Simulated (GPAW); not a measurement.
Consider Li2Se (Fm-3m).

```cif
data_structure
_symmetry_space_group_name_H-M 'P 1'
_symmetry_Int_Tables_number 1
_cell_length_a 4.2462
_cell_length_b 4.2462
_cell_length_c 4.2462
_cell_angle_alpha 60.000
_cell_angle_beta 60.000
_cell_angle_gamma 60.000
_cell_volume 54.14
loop_
_atom_site_label
_atom_site_type_symbol
_atom_site_fract_x
_atom_site_fract_y
_atom_site_fract_z
_atom_site_occupancy
Se1 Se 0.00000 0.00000 0.00000 1
Li2 Li 0.75000 0.75000 0.75000 1
Li3 Li 0.25000 0.25000 0.25000 1
```

Absorber: atom 2, with 4 Se at 2.60 Å (tetrahedral, site symmetry -43m). Method: GPAW, LDA, full core hole (charged cell), 18-atom cell with 7.4 Å between holes, 2×3×3 k points, dipole transitions, Gaussian full width 0.9 eV up to 4 eV, rising linearly to 3.5 eV at 25 eV.

Question: What does the Li K edge look like?

Main maxima up to 24 eV above the zero (height): 1.3 eV (3.45), 2.5 eV (2.20), 9.0 eV (1.53) and 21.1 eV (0.67). A K edge sees empty p states on the absorber. The total-energy difference plus the lowest empty eigenvalue puts the zero at 58.84 eV. One term is added: -3.34 eV, since the hole is spin-paired here and a spin-polarised one costs that much less in the free atom (computed apart). The photon energy is then 55.50 eV. The tabulated edge of the element is 54.7 eV. The functional and the charged cell's background leave an error in such absolute values: in the free atom LDA prices this hole 1.0 eV below PBE (computed apart), and PBE is itself good to a few eV.

The Li K spectrum (energy from the lowest empty level; intensity scaled to a mean of 1 over the first 20 eV):

| E (eV) | intensity |
| --- | --- |
| -2.0 | 0.00 |
| -1.0 | 0.00 |
| 0.0 | 0.46 |
| 1.0 | 3.00 |
| 2.0 | 2.15 |
| 3.0 | 1.62 |
| 4.0 | 0.76 |
| 5.0 | 1.00 |
| 6.0 | 1.00 |
| 7.0 | 1.15 |
| 8.0 | 1.33 |
| 9.0 | 1.53 |
| 10.0 | 1.16 |
| 11.0 | 0.72 |
| 12.0 | 0.47 |
| 13.0 | 0.33 |
| 14.0 | 0.35 |
| 15.0 | 0.39 |
| 16.0 | 0.46 |
| 17.0 | 0.58 |
| 18.0 | 0.65 |
| 19.0 | 0.66 |
| 20.0 | 0.66 |
| 21.0 | 0.67 |
| 22.0 | 0.65 |
| 23.0 | 0.57 |
| 24.0 | 0.47 |
| 25.0 | 0.41 |
| 26.0 | 0.40 |
| 27.0 | 0.40 |
| 28.0 | 0.41 |
| 29.0 | 0.42 |
| 30.0 | 0.43 |
| 31.0 | 0.43 |
| 32.0 | 0.41 |

The mesh is coarse (0.45 Å⁻¹ between points), so small maxima may be mesh ripples. The structure is a published determination, not relaxed.

What the underlying runs cost (GPAW, LDA, Li2Se, cutoff 500 eV), all on 4 MPI ranks of Arm Neoverse V2, shared host:

| run | atoms | k-mesh | spectrum's k-mesh | empty bands | core hole | wall time |
| --- | --- | --- | --- | --- | --- | --- |
| SCF | 3 | 7×7×7 | – | – | – | 3.3 s |
| core-level spectrum | 18 | 2×2×2 | 2×3×3 | 196 | FCH | 2 min |

[Banner, clock and machine lines of the logs are left out without a mark of their own.]

[Logs are printed without paths, hosts, clocks, repeated set-up lines and the standing remarks that a program may print on its own settings, such as how far it seeks lower states.]

[Hosts, paths, dates, database ids (printed as entryN), source tags and the programs' standing remarks are cut or masked in the printed files.]

[Lists of maxima count a maximum above −3 eV only where it reaches 4 % of the highest in the window and stands out from its surroundings by 2 % of it (1.5 % where it reaches 55 %); shoulders and weaker maxima are passed over, and of the rest the first, up to two pre-edge ones and the few strongest are named.]
